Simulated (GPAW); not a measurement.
Two runs for the O K edge of atom 3 in CrCuO2 (R-3m). Run A: GPAW, LDA + U (Cr 3.7 eV and Cu 5 eV), full core hole (charged cell), 16-atom cell with 5.9 Å between holes, 3×3×3 k points, dipole transitions, Gaussian full width 0.9 eV up to 4 eV, rising linearly to 3.5 eV at 25 eV. Run B differs in one choice.

Energy from the lowest empty level; intensity scaled to a mean of 1 over the first 20 eV:

| E (eV) | A | B |
| --- | --- | --- |
| -2.0 | 0.00 | 0.00 |
| -1.4 | 0.00 | 0.00 |
| -0.8 | 0.01 | 0.01 |
| -0.2 | 0.17 | 0.18 |
| 0.4 | 0.99 | 1.01 |
| 1.0 | 1.85 | 2.04 |
| 1.6 | 1.44 | 1.78 |
| 2.2 | 1.56 | 1.54 |
| 2.8 | 1.41 | 1.18 |
| 3.4 | 1.25 | 1.27 |
| 4.0 | 0.60 | 0.72 |
| 4.6 | 0.29 | 0.27 |
| 5.2 | 0.38 | 0.35 |
| 5.8 | 0.55 | 0.53 |
| 6.4 | 0.58 | 0.50 |
| 7.0 | 0.66 | 0.50 |
| 7.6 | 0.98 | 0.80 |
| 8.2 | 1.32 | 1.15 |
| 8.8 | 1.50 | 1.36 |
| 9.4 | 1.64 | 1.48 |
| 10.0 | 1.79 | 1.61 |
| 10.6 | 1.79 | 1.68 |
| 11.2 | 1.62 | 1.62 |
| 11.8 | 1.38 | 1.48 |
| 12.4 | 1.16 | 1.33 |
| 13.0 | 0.93 | 1.17 |
| 13.6 | 0.71 | 0.96 |
| 14.2 | 0.53 | 0.74 |
| 14.8 | 0.44 | 0.55 |
| 15.4 | 0.45 | 0.44 |
| 16.0 | 0.56 | 0.42 |
| 16.6 | 0.73 | 0.51 |
| 17.2 | 0.87 | 0.66 |
| 17.8 | 0.90 | 0.82 |
| 18.4 | 0.84 | 0.90 |
| 19.0 | 0.74 | 0.89 |
| 19.6 | 0.64 | 0.82 |
| 20.2 | 0.56 | 0.72 |
| 20.8 | 0.48 | 0.62 |
| 21.4 | 0.41 | 0.53 |
| 22.0 | 0.35 | 0.45 |
| 22.6 | 0.33 | 0.37 |
| 23.2 | 0.35 | 0.33 |
| 23.8 | 0.40 | 0.32 |
| 24.4 | 0.46 | 0.35 |
| 25.0 | 0.53 | 0.40 |
| 25.6 | 0.59 | 0.46 |
| 26.2 | 0.64 | 0.52 |
| 26.8 | 0.69 | 0.58 |
| 27.4 | 0.74 | 0.62 |
| 28.0 | 0.78 | 0.66 |
| 28.6 | 0.82 | 0.70 |
| 29.2 | 0.86 | 0.74 |
| 29.8 | 0.89 | 0.77 |
| 30.4 | 0.92 | 0.80 |

**Question.** What was changed?
a) the volume of the cell
b) the k mesh of the spectrum
c) the plane-wave cutoff
d) the k mesh of the field

(a): run B changes the volume scale from 1 to 0.91. Against the first run the r.m.s. difference is 15 %. The highest intensity below 16 eV goes from 1.0 eV (1.85) to 1.1 eV (2.07). Other settings could leave a like mark; this is the one that was changed.

Wall times of the underlying runs (GPAW, LDA+U, spin-polarised, CrCuO2, cutoff 500 eV), all on 2 MPI ranks of Arm Neoverse V1, shared host:

| run | atoms | k-mesh | spectrum's k-mesh | empty bands | core hole | wall time |
| --- | --- | --- | --- | --- | --- | --- |
| SCF | 4 | 10×10×10 | – | – | – | 7.8 min |
| core-level spectrum | 16 | 3×3×3 | 3×3×3 | 127 | FCH | 9 min |
| core-level spectrum | 16 | 3×3×3 | 3×3×3 | 117 | FCH | 7.9 min |

[Hosts, paths, dates, database ids (printed as entryN), source tags and the programs' standing remarks are cut or masked in the printed files.]

[Lists of maxima count a maximum above −3 eV only where it reaches 4 % of the highest in the window and stands out from its surroundings by 2 % of it (1.5 % where it reaches 55 %); shoulders and weaker maxima are passed over, and of the rest the first, up to two pre-edge ones and the few strongest are named.]
